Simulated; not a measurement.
# From LDA to G0W0: GeAs (P-1)

Wanted: the gap of GeAs (P-1) with a many-body correction, and the time that it takes.

Method: LDA, then G0W0 on it, plane waves, PAW.

Most raw output is cut from this account.

In doubt: the program warns that the response may not be converged on this k-mesh (in some of the runs), which bears on dielectric and field responses; masses and optical values from hybrid runs of this build are listed as unsure (in some of the runs), which bears on the screening that GW takes from such a start.

### Step 1. Set-up

The cell holds 12 atoms: 6 Ge and 6 As. Cell: a = 3.788 Å, b = 8.468 Å, c = 9.823 Å, α = 75.1°, β = 90.0°, γ = 77.1°.

The start is a structure from the Materials Project. The default PAW set here is soft_2. Its files were made with PBE.

### Step 2. Relaxing the structure

The structure is relaxed first.

This step: DFT, LDA, plane waves, PAW.

input.yaml reads:

```yaml
crystal:
  lattice:
    - [3.7876454951, 0.0, 0.0]
    - [1.8879958099, 8.2553302253, 0.0]
    - [0.0043951071, 2.5853590647, 9.476720367]
  atoms:
    - { symbol: Ge, position: [0.26012058, 0.47968253, 0.20910105] }
    - { symbol: Ge, position: [0.73987942, 0.52031747, 0.79089895] }
    - { symbol: Ge, position: [0.36822467, 0.26156511, 0.08083018] }
    - { symbol: Ge, position: [0.63177533, 0.73843489, 0.91916982] }
    - { symbol: Ge, position: [0.93181358, 0.13501562, 0.40940991] }
    - { symbol: Ge, position: [0.06818642, 0.86498438, 0.59059009] }
    - { symbol: As, position: [0.66232193, 0.67574102, 0.17751843] }
    - { symbol: As, position: [0.33767807, 0.32425898, 0.82248157] }
    - { symbol: As, position: [0.96076789, 0.07492988, 0.17437521] }
    - { symbol: As, position: [0.03923211, 0.92507012, 0.82562479] }
    - { symbol: As, position: [0.34634184, 0.3065708, 0.45300434] }
    - { symbol: As, position: [0.65365816, 0.6934292, 0.54699566] }
kpoints:
  mp_grid: { grid: [6, 4, 2] }
hamiltonian:
  xc: lda
scf:
  occupations: { method: fermi_dirac, width: 0.02 }
relax:
  f_tol: 0.01
  max_steps: 80
  cell: {}
output:
  write_density: true
  write_potential: true
  elf: true
  volumetric_format: npy
```

Launch:

```bash
$ dft run input.yaml --threads 3 --pin off --max-ram 92160MiB --backend cuda --events-out ev --progress --plain --runs-dir out --devices 1 --max-vram 13GiB
```

Elapsed: 23 s, on 1 × NVIDIA H100 80GB HBM3 (shared by 6 runs) with 3 threads of AMD EPYC 7R13 (Zen 3), shared host; peak memory 1.1 GiB; 29 s of CPU time.

The steps of the relaxation:

| step | energy less that of the first step (eV) | largest force component (eV/Å) | pressure (GPa) | volume (Å³) |
| --- | --- | --- | --- | --- |
| 1 | 0.0000 | 0.0656 | -2.05 | 296.32 |
| 2 | -0.1543 | 0.2570 | 0.42 | 270.07 |
| 3 | -0.2639 | 0.1647 | 0.74 | 262.95 |
| 4 | -0.3233 | 0.0590 | 0.23 | 258.65 |
| 5 | -0.3299 | 0.0263 | -0.12 | 261.06 |
| 6 | -0.3304 | 0.0038 | 0.00 | 260.89 |
| 7 | -0.3304 | 0.0027 | 0.00 | 260.90 |
| 8* | -0.3249 | 0.0026 | 0.00 | 260.90 |

Relaxation steps marked * repeat the geometry before them on a plane-wave basis chosen anew for their cell, so energy and pressure can jump there.

Forces are held to the 2 operations that the run works with; a distortion that breaks them can't arise in this run.

| cell as run | before | after | change |
| --- | --- | --- | --- |
| a (Å) | 3.788 | 3.810 | +0.6 % |
| b (Å) | 8.468 | 7.669 | -9.4 % |
| c (Å) | 9.823 | 9.322 | -5.1 % |
| α (°) | 75.13 | 81.73 | +8.8 % |
| β (°) | 89.97 | 90.00 | +0.0 % |
| γ (°) | 77.12 | 75.62 | -1.9 % |
| volume (Å³/atom) | 24.69 | 21.74 | -12.0 % |

The atoms that moved most (Å, as changes of fractional coordinates times the final cell):

| atom | dx | dy | dz | length |
| --- | --- | --- | --- | --- |
| As7 | -0.001 | 0.263 | 0.114 | 0.287 |
| As8 | 0.001 | -0.263 | -0.114 | 0.287 |
| As10 | -0.007 | 0.177 | 0.101 | 0.204 |
| As9 | 0.007 | -0.177 | -0.101 | 0.204 |
| As11 | 0.001 | 0.194 | 0.061 | 0.203 |
| As12 | -0.001 | -0.194 | -0.061 | 0.203 |
| Ge2 | 0.000 | -0.146 | -0.046 | 0.153 |
| Ge1 | 0.000 | 0.146 | 0.046 | 0.153 |

Final coordinates:

```cif
data_structure
_symmetry_space_group_name_H-M 'P 1'
_symmetry_Int_Tables_number 1
_cell_length_a 3.8100
_cell_length_b 7.6687
_cell_length_c 9.3221
_cell_angle_alpha 81.729
_cell_angle_beta 89.999
_cell_angle_gamma 75.617
_cell_volume 260.90
loop_
_atom_site_label
_atom_site_type_symbol
_atom_site_fract_x
_atom_site_fract_y
_atom_site_fract_z
_atom_site_occupancy
Ge1 Ge 0.25102 0.49786 0.21494 1
Ge2 Ge 0.74898 0.50214 0.78506 1
Ge3 Ge 0.37589 0.24827 0.07343 1
Ge4 Ge 0.62411 0.75173 0.92657 1
Ge5 Ge 0.93072 0.13860 0.41085 1
Ge6 Ge 0.06928 0.86140 0.58915 1
As7 As 0.64604 0.70773 0.19133 1
As8 As 0.35396 0.29227 0.80867 1
As9 As 0.97299 0.05411 0.16241 1
As10 As 0.02701 0.94589 0.83759 1
As11 As 0.33467 0.33071 0.46075 1
As12 As 0.66533 0.66929 0.53925 1
```

The program's warnings for this run: band table not solved further.

### Step 3. Bands along the symmetry lines

Levels along a band path and on the mesh show where this functional puts the band edges.

input.yaml reads:

```yaml
crystal:
  lattice:
    - [3.809960537, 0.001389526, -0.0012181437]
    - [1.9021475307, 7.4185883367, -0.3943153868]
    - [0.0023216536, 1.8711395419, 9.1323759766]
  atoms:
    - { symbol: Ge, position: [0.2510184794, 0.4978583377, 0.2149353356] }
    - { symbol: Ge, position: [0.7489815206, 0.5021416623, 0.7850646644] }
    - { symbol: Ge, position: [0.3758913918, 0.2482705518, 0.0734264158] }
    - { symbol: Ge, position: [0.6241086082, 0.7517294482, 0.9265735842] }
    - { symbol: Ge, position: [0.9307196347, 0.1385984007, 0.4108530784] }
    - { symbol: Ge, position: [0.0692803653, 0.8614015993, 0.5891469216] }
    - { symbol: As, position: [0.6460427981, 0.7077281778, 0.191331586] }
    - { symbol: As, position: [0.3539572019, 0.2922718222, 0.808668414] }
    - { symbol: As, position: [0.972992444, 0.0541104297, 0.1624129269] }
    - { symbol: As, position: [0.027007556, 0.9458895703, 0.8375870731] }
    - { symbol: As, position: [0.3346671312, 0.3307145391, 0.460748272] }
    - { symbol: As, position: [0.6653328688, 0.6692854609, 0.539251728] }
kpoints:
  mp_grid: { grid: [6, 6, 4] }
  band_path:
    path:
      - [[0.0, 0.0, 0.0], [0.5, 0.0, 0.0]]
      - [[0.0, 0.0, 0.5], [0.0, 0.0, 0.0], [0.0, -0.5, 0.0]]
      - [[-0.5, -0.5, -0.5], [0.0, 0.0, 0.0], [0.0, -0.5, -0.5]]
      - [[-0.5, -0.5, 0.0], [0.0, 0.0, 0.0], [0.5, 0.0, -0.5]]
    npoints: 10
hamiltonian:
  xc: lda
scf:
  occupations: { method: fermi_dirac, width: 0.02 }
  n_extra_bands: 8
output:
  eigenvalues: true
  write_density: true
  write_potential: true
  elf: true
  volumetric_format: npy
```

Elapsed: 21 s, on 1 × NVIDIA H100 80GB HBM3 (shared by 6 runs) with 3 threads; peak memory 1.5 GiB; 42 s of CPU time.

Numbers from this step:

```
filled bands         : 87
gap                  : 0.1612 eV
valence top at       : T_2
conduction bottom at : T_2
least direct gap     : 0.1612 eV
```

Over mesh and path the gap is 0.161 eV, direct, at k = (0.000, -0.500, -0.500).

Electronic bands along the path, in eV, zero at the top of the highest nominally filled band:

| point | band 84 | band 85 | band 86 | band 87 | band 88 | band 89 | band 90 | band 91 |
| --- | --- | --- | --- | --- | --- | --- | --- | --- |
| Γ | -1.69 | -1.56 | -1.33 | -1.01 | 0.77 | 1.32 | 1.78 | 2.15 |
| halfway | -1.60 | -1.34 | -1.07 | -0.91 | 1.28 | 1.30 | 1.63 | 1.81 |
| X | -2.52 | -2.25 | -2.12 | -1.73 | 0.67 | 1.38 | 1.44 | 1.58 |
| jump to Y | -1.39 | -1.30 | -1.05 | -0.96 | 0.75 | 0.92 | 1.01 | 1.55 |
| halfway | -1.49 | -1.37 | -1.15 | -0.88 | 0.85 | 0.97 | 1.59 | 1.84 |
| Γ | -1.69 | -1.56 | -1.33 | -1.01 | 0.77 | 1.32 | 1.78 | 2.15 |
| halfway | -1.23 | -1.12 | -1.09 | -0.51 | 0.72 | 1.02 | 1.09 | 1.76 |
| Z | -1.20 | -0.92 | -0.40 | -0.12 | 0.40 | 0.72 | 1.10 | 1.33 |
| jump to R2 | -2.18 | -1.60 | -1.05 | -1.02 | 0.41 | 0.72 | 0.76 | 1.73 |
| halfway | -1.65 | -1.30 | -1.10 | -0.70 | 1.00 | 1.13 | 1.39 | 1.87 |
| Γ | -1.69 | -1.56 | -1.33 | -1.01 | 0.77 | 1.32 | 1.78 | 2.15 |
| halfway | -1.35 | -1.32 | -1.09 | -0.91 | 0.70 | 0.80 | 1.45 | 1.65 |
| T2 | -1.25 | -0.87 | -0.36 | 0.00 | 0.16 | 0.67 | 0.73 | 1.24 |
| jump to U2 | -2.52 | -2.25 | -2.12 | -1.73 | 0.67 | 1.38 | 1.44 | 1.58 |
| halfway | -1.60 | -1.34 | -1.06 | -0.91 | 1.28 | 1.31 | 1.63 | 1.81 |
| Γ | -1.69 | -1.56 | -1.33 | -1.01 | 0.77 | 1.32 | 1.78 | 2.15 |
| halfway | -1.65 | -1.30 | -1.10 | -0.70 | 1.00 | 1.13 | 1.39 | 1.87 |
| V2 | -2.18 | -1.60 | -1.05 | -1.02 | 0.41 | 0.72 | 0.76 | 1.73 |

Electrostatic potential energy in the bc plane at fractional x = 0.027, with atoms of Ge and As within 0.2 Å of it. With pseudopotentials it is smooth inside the atoms' cores, unlike the true potential.

Ten even steps from '0' (-21 eV) to '9' (13 eV), each cell a mean:
```
999999999999999999888
689999999999999997544
469999988899999985477
758999887788999985599
658999877667899996479
469999887777899998544
789999998888999988777
999999999999999863357
899999999999999720004
799999999999998710002
788999999999988730002
765688888999999873225
620147878899999998777
500016888899999999998
610016888999999999999
852147899999999999999
877778999888899999999
556899998755689999986
554689998643578999974
996489999754578999964
896479999877789999974
443588899999999999986
767888889999999999998
999999999999999999999
```
Columns run along b (7.7 Å; values clipped at the 3rd and 97th percentile), rows up along c (9.3 Å). Atoms in or near the plane, at fractional coordinates: Ge at (0.86, 0.59), As at (0.05, 0.16), As at (0.95, 0.84).

Valence density in the bc plane at fractional x = 0.027, with atoms of Ge and As within 0.2 Å of it. It is the smooth field of the valence electrons, not physical close to the nuclei.

Values in e/Å³, 13 rows by 16 columns, each cell a mean:
```
 0  0  0  0  0  0  0  0  0  0  0  0  0  0  0  0
 3  0  0  0  0  0  0  0  0  0  0  0  0  1  7 13
 3  0  0  0  0  0  0  0  0  0  0  0  0  1  5 12
 0  0  0  0  0  0  0  0  0  0  0  0  0  0  1  1
 0  0  0  0  0  0  0  0  0  0  0  0  1  5  5  1
 0  0  0  0  0  0  0  0  0  0  0  0  1 11 15  2
 1  1  1  0  0  0  0  0  0  0  0  0  0  0  1  1
 1  4  9  2  0  0  0  0  0  0  0  0  0  0  0  0
 0  1  1  1  0  0  0  0  0  0  0  0  0  0  0  0
 1  1  0  0  0  0  0  0  0  0  0  0  0  0  0  0
12 10  1  0  0  0  0  0  1  1  0  0  0  0  0  2
 4  4  1  0  0  0  0  0  0  0  0  0  0  0  0  1
 0  0  0  0  0  0  0  0  0  0  0  0  0  0  0  0
```
Columns run along b (7.7 Å), rows up along c (9.3 Å). Atoms in or near the plane, at fractional coordinates: Ge at (0.86, 0.59), As at (0.05, 0.16), As at (0.95, 0.84).

### Step 4. One-shot GW

G0W0 replaces the xc potential by a self-energy built once from the orbitals of the start. Levels are corrected in the window of bands that the input names, at points of the mesh.

This step: G0W0 on LDA, plane waves, PAW.

input.yaml, the sections that differ from step 3:

```yaml
kpoints:
  mp_grid: { grid: [4, 4, 2] }
scf:
  occupations: { method: fixed }
gw:
  n_empty_bands: 878
  ecut_chi: 130.0
  qp_bands: [v4, c4]
  qp_kpoints: band_edges
  screening: { model: contour_deformation }
# crystal, hamiltonian: as in step 3
# output: removed
```

Wall time 3.7 min (1 × NVIDIA H100 80GB HBM3 (shared by 6 runs) with 3 threads); peak memory 5.7 GiB; 6.8 min of CPU time.

Numbers from this step:

| Item | Value |
| --- | --- |
| bands summed | 965 |
| RPA ε∞ on this mesh (eigenvalues) | 24.26, 24.71, 231.3 |
| plane waves in the screening matrix | 889 |
| q-points in the mesh | 32 |
| G0W0 gap over the corrected points | 0.5025 eV |
| k of the valence top | 0, -0.5, -0.5 |
| k of the conduction bottom | 0, -0.5, -0.5 |
| starting gap on the mesh | 0.1653 eV |
| Z at the valence top | 0.7277 |
| Z at the conduction bottom | 0.7344 |
| least direct G0W0 gap over the corrected points | 0.5025 eV |

Over 13 of 20 irreducible mesh points the G0W0 gap is 0.502 eV, direct, at k = (0.000, -0.500, -0.500). The LDA gap of this run on the mesh is 0.165 eV. The two states that bound the G0W0 gap lie that far apart at the start, so the correction of the gap is 0.502 − 0.165 = +0.337 eV. The start of this run differs from the step before in mesh (6×6×4 and 4×4×2) and occupations. The program marks 42 of the 104 corrected levels as in doubt (Σc rises), neither edge state among them.

Labels follow the order of the start: v1 is the top filled band, c1 the lowest empty one; levels that stay degenerate share a row, the window can cut a multiplet, doubted levels are not marked in this list, bands outside the window were not corrected, and the list may be a part of the corrected levels. The levels before and after the correction (eV, zero at the valence-band top of each column):

|  | conduction bottom | valence top |
| --- | --- | --- |
| Kohn-Sham | 0.17 | 0.00 |
| G0W0 | 0.50 | 0.00 |

|  | level | occupation | energy (eV) |
| --- | --- | --- | --- |
| Kohn-Sham | (0 -0.5 -0.5) v4 | 2 | -1.240 |
| Kohn-Sham | (0 -0.5 -0.5) v3 | 2 | -0.865 |
| Kohn-Sham | (0 -0.5 -0.5) v2 | 2 | -0.364 |
| Kohn-Sham | (0 -0.5 -0.5) v1 | 2 | 0.000 |
| Kohn-Sham | (0 -0.5 -0.5) c1 | 0 | 0.165 |
| Kohn-Sham | (0 -0.5 -0.5) c2 | 0 | 0.679 |
| Kohn-Sham | (0 -0.5 -0.5) c3 | 0 | 0.730 |
| Kohn-Sham | (0 -0.5 -0.5) c4 | 0 | 1.238 |
| G0W0 | (0 -0.5 -0.5) v4 | 2 | -1.461 |
| G0W0 | (0 -0.5 -0.5) v3 | 2 | -0.973 |
| G0W0 | (0 -0.5 -0.5) v2 | 2 | -0.408 |
| G0W0 | (0 -0.5 -0.5) v1 | 2 | 0.000 |
| G0W0 | (0 -0.5 -0.5) c1 | 0 | 0.502 |
| G0W0 | (0 -0.5 -0.5) c2 | 0 | 0.862 |
| G0W0 | (0 -0.5 -0.5) c3 | 0 | 0.890 |
| G0W0 | (0 -0.5 -0.5) c4 | 0 | 1.373 |

The parts of the quasiparticle energy for the two states that bound the G0W0 gap, in eV on the run's own scale (QP = start + Σx + Σc − Vxc, with Σc at the quasiparticle energy):

| edge | k | band | start | Σx | Σc | Vxc | Z | QP |
| --- | --- | --- | --- | --- | --- | --- | --- | --- |
| valence top | (0.000, -0.500, -0.500) | 87 | 9.355 | −14.506 | −0.345 | −14.878 | 0.728 | 9.383 |
| conduction bottom | (0.000, -0.500, -0.500) | 88 | 9.521 | −10.916 | −3.274 | −14.555 | 0.734 | 9.885 |

### Step 5. Spin-orbit coupling

This run has two-component orbitals with spin-orbit coupling.

This step: DFT, LDA with spin-orbit coupling, plane waves, PAW.

input.yaml: that of step 4 with these lines changed.

```diff
@@ -19,3 +19,14 @@
 kpoints:
-  mp_grid: { grid: [4, 4, 2] }
+  mp_grid: { grid: [6, 6, 4] }
+  band_path:
+    path:
+      - [0.0, 0.0, 0.0]
+      - [0.5, 0.0, 0.0]
+      - [0.0, 0.0, 0.5]
+      - [0.0, -0.5, 0.0]
+      - [-0.5, -0.5, -0.5]
+      - [0.0, -0.5, -0.5]
+      - [-0.5, -0.5, 0.0]
+      - [0.5, 0.0, -0.5]
+    npoints: 1
 hamiltonian:
@@ -23,8 +34,12 @@
 scf:
-  occupations: { method: fixed }
-gw:
-  n_empty_bands: 878
-  ecut_chi: 130.0
-  qp_bands: [v4, c4]
-  qp_kpoints: band_edges
-  screening: { model: contour_deformation }
+  occupations: { method: fermi_dirac, width: 0.02 }
+  n_extra_bands: 16
+magnetization:
+  noncollinear: true
+  spin_orbit: true
+output:
+  eigenvalues: true
+  write_density: true
+  write_potential: true
+  elf: true
+  volumetric_format: npy
```

Elapsed: 29 s, on 1 × NVIDIA H100 80GB HBM3 (shared by 6 runs) with 3 threads; peak memory 3.5 GiB.

Numbers from this step:

```
gap                  : 0.1551 eV
valence top at       : T_2
conduction bottom at : T_2
least direct gap     : 0.1551 eV
```

Over mesh and listed points the gap is 0.155 eV, direct, at k = (0.000, -0.500, -0.500). LDA+SOC against LDA: 0.155 − 0.161 = −0.006 eV, with the same mesh, set of files (read in its fully relativistic form for the spin-orbit run) and cutoff, and both edges at the same k points. The spin-orbit run sees mesh and listed points alone, so its gap is an upper bound: the coupling can move an edge off these points, and the change over the zone, its sign included where it is small, is not known.

### Step 6. The runs together

Each gap is the least one over the points named; times are wall times on shared hosts, not benchmarks. A G0W0 time includes the run's own self-consistent start. Runs with listed points see these and the mesh alone, so an edge that moves elsewhere is missed. Rows marked * are further runs, not shown as steps, whose inputs differ from the G0W0 step on the same start in the columns given; solver thresholds can differ too.

| level | mesh | files, cutoff | bands summed, screening | points | gap (eV) | valence top | conduction bottom | least direct gap (eV) | time |
| --- | --- | --- | --- | --- | --- | --- | --- | --- | --- |
| LDA | 6×6×4 | soft_2 PAW, 420 eV | - | mesh and path | 0.161 | (0.000, -0.500, -0.500) | (0.000, -0.500, -0.500) | 0.161 | 21 s |
| LDA+SOC | 6×6×4 | soft_2 PAW, 420 eV | - | mesh and listed points | 0.155 | (0.000, -0.500, -0.500) | (0.000, -0.500, -0.500) | 0.155 | 29 s |
| G0W0@LDA* | 4×4×2 | soft_2 PAW, 420 eV | 231, 39 eV | 14 of 20 irreducible mesh points | 0.395 | (0.000, -0.500, -0.500) | (0.000, -0.500, -0.500) | 0.395 | 37 s |
| G0W0@LDA* | 4×4×2 | soft_2 PAW, 420 eV | 495, 78 eV | 13 of 20 irreducible mesh points | 0.480 | (0.000, -0.500, -0.500) | (0.000, -0.500, -0.500) | 0.480 | 72 s |
| G0W0@LDA | 4×4×2 | soft_2 PAW, 420 eV | 965, 130 eV | 13 of 20 irreducible mesh points | 0.502 | (0.000, -0.500, -0.500) | (0.000, -0.500, -0.500) | 0.502 | 3.7 min |
| G0W0@LDA* | 4×4×2 | soft_2 PAW, 420 eV | 495, 78 eV, plasmon pole | 13 of 20 irreducible mesh points | 0.441 | (0.000, -0.500, -0.500) | (0.000, -0.500, -0.500) | 0.441 | 2.1 min |

### Step 7. What came out

* LDA gap over mesh and path: 0.161 eV, direct, at k = (0.000, -0.500, -0.500)
* G0W0@LDA gap over 13 of 20 irreducible mesh points: 0.502 eV, direct, at k = (0.000, -0.500, -0.500)
* LDA+SOC gap over mesh and listed points: 0.155 eV
* estimated limit in bands and cutoff, on this mesh: 0.525 eV
* GW settings: 4×4×2 mesh, 878 empty bands, screening to 130 eV
* known limits: finite bands, screening cutoff and k mesh; no spin-orbit coupling in G0W0; large ε∞ on the G0W0 mesh; screening cutoff under 40 eV in some runs

What this shows: Over 13 of 20 irreducible mesh points the G0W0 gap is 0.502 eV, direct, at k = (0.000, -0.500, -0.500). The LDA gap of this run on the mesh is 0.165 eV. The two states that bound the G0W0 gap lie that far apart at the start, so the correction of the gap is 0.502 − 0.165 = +0.337 eV. The valence state moves by 9.383 − 9.355 = +0.028 eV and the conduction state by 9.885 − 9.521 = +0.364 eV, on the run's own scale; with 231 bands the edge states move by +0.716 and +0.946 eV, so the split between the edges depends on the bands and cutoff. Both edges that LDA shows over mesh and path lie at k points where levels were corrected. Levels at other points were not corrected, so a lower G0W0 gap elsewhere in the zone is not ruled out. From 231 bands and 39 eV to 965 bands and 130 eV the gap moves by 0.502 − 0.395 = +0.107 eV (rung by rung 0.395, 0.480, 0.502 eV); bands and screening cutoff rise together, so their parts are not told apart. A line in one over the bands through the two highest rungs gives 0.502 + (0.502 − 0.480) × 495 / (965 − 495) = 0.525 eV, and through the pair below 0.480 + (0.480 − 0.395) × 231 / (495 − 231) = 0.554 eV. The two agree within 0.03 eV and the same two states bound the gap in each rung, so 0.525 eV is taken as an estimate of the limit on this mesh. With the plasmon pole model in place of the contour deformation model and all else as in the G0W0@LDA row with 495 bands, the gap differs by 0.441 − 0.480 = −0.039 eV. G0W0 on other starts in this series, not shown as steps and not all at these settings: 0.730 eV on HSE06 (4×4×2, soft_2 PAW, 495 bands, 78 eV). LDA+SOC against LDA: 0.155 − 0.161 = −0.006 eV, with the same mesh, set of files (read in its fully relativistic form for the spin-orbit run) and cutoff, and both edges at the same k points. The spin-orbit run sees mesh and listed points alone, so its gap is an upper bound: the coupling can move an edge off these points, and the change over the zone, its sign included where it is small, is not known. What spin-orbit coupling does to the G0W0 levels was not computed, so no sum with the G0W0 gap is formed. For the G0W0 step: the program marks 42 of the 104 corrected levels as in doubt (Σc rises), neither edge state among them. The G0W0 runs are scalar-relativistic. The largest eigenvalue of the RPA ε∞ is large: 231 in G0W0@LDA (4×4×2, 965 bands), 236 in G0W0@LDA (4×4×2, 231 bands), 231 in G0W0@LDA (4×4×2, 495 bands) and 231 in G0W0@LDA (4×4×2, 495 bands). A perturbation-theory run of this series on LDA, not shown as a step (6×6×2 (response on 672 points) mesh, soft_2 PAW), gives 22.7, 24.3 and 26.9 (stated error 24.0), so a mesh with so large a value overstates the long-range screening, which bears on the G0W0 gap by an amount not known here. No pair of G0W0 runs that differ in the mesh alone is shown (4×4×2 is a supercell whose nearest images lie 15 Å apart), so the error from the mesh is not known here. G0W0@LDA runs of this series with other atomic data on the same mesh, not shown as steps, give 0.482 eV (hard PAW, 820 eV, 495 bands, screening to 78 eV; the table's row with the same empty bands and screening cutoff has 0.480 eV); where bands and cutoffs differ too, the part of the files is not isolated. A screening cutoff under 40 eV is crude: G0W0@LDA with 231 bands at 39 eV.

[Paths, hosts, dates, memory and timing lines, banners, echoed tables and standing remarks are left out of the program output.]

[Logs are printed without paths, hosts, clocks, repeated set-up lines and the standing remarks that a program may print on its own settings, such as how far it seeks lower states.]

[Runs of the session that timed out or met a known fault of the program may be left out.]

[Cells called generated may have been cut or substituted from an entry of the Crystallography Open Database or the Materials Project.]

[Hosts, paths, dates, database ids (printed as entryN), source tags and the programs' standing remarks are cut or masked in the printed files.]

[Where an RPA ε∞ is given, it is that of the G0W0 mesh and is not shown converged in it. Names of k-points follow the symmetry that the program found, which can be lower than the space group named. Band edges on a path are those of the sampled points; other points can move an edge, and change direct to indirect where valleys lie close.]

[Hybrid gaps are those of their k-mesh and are not shown converged in it.]
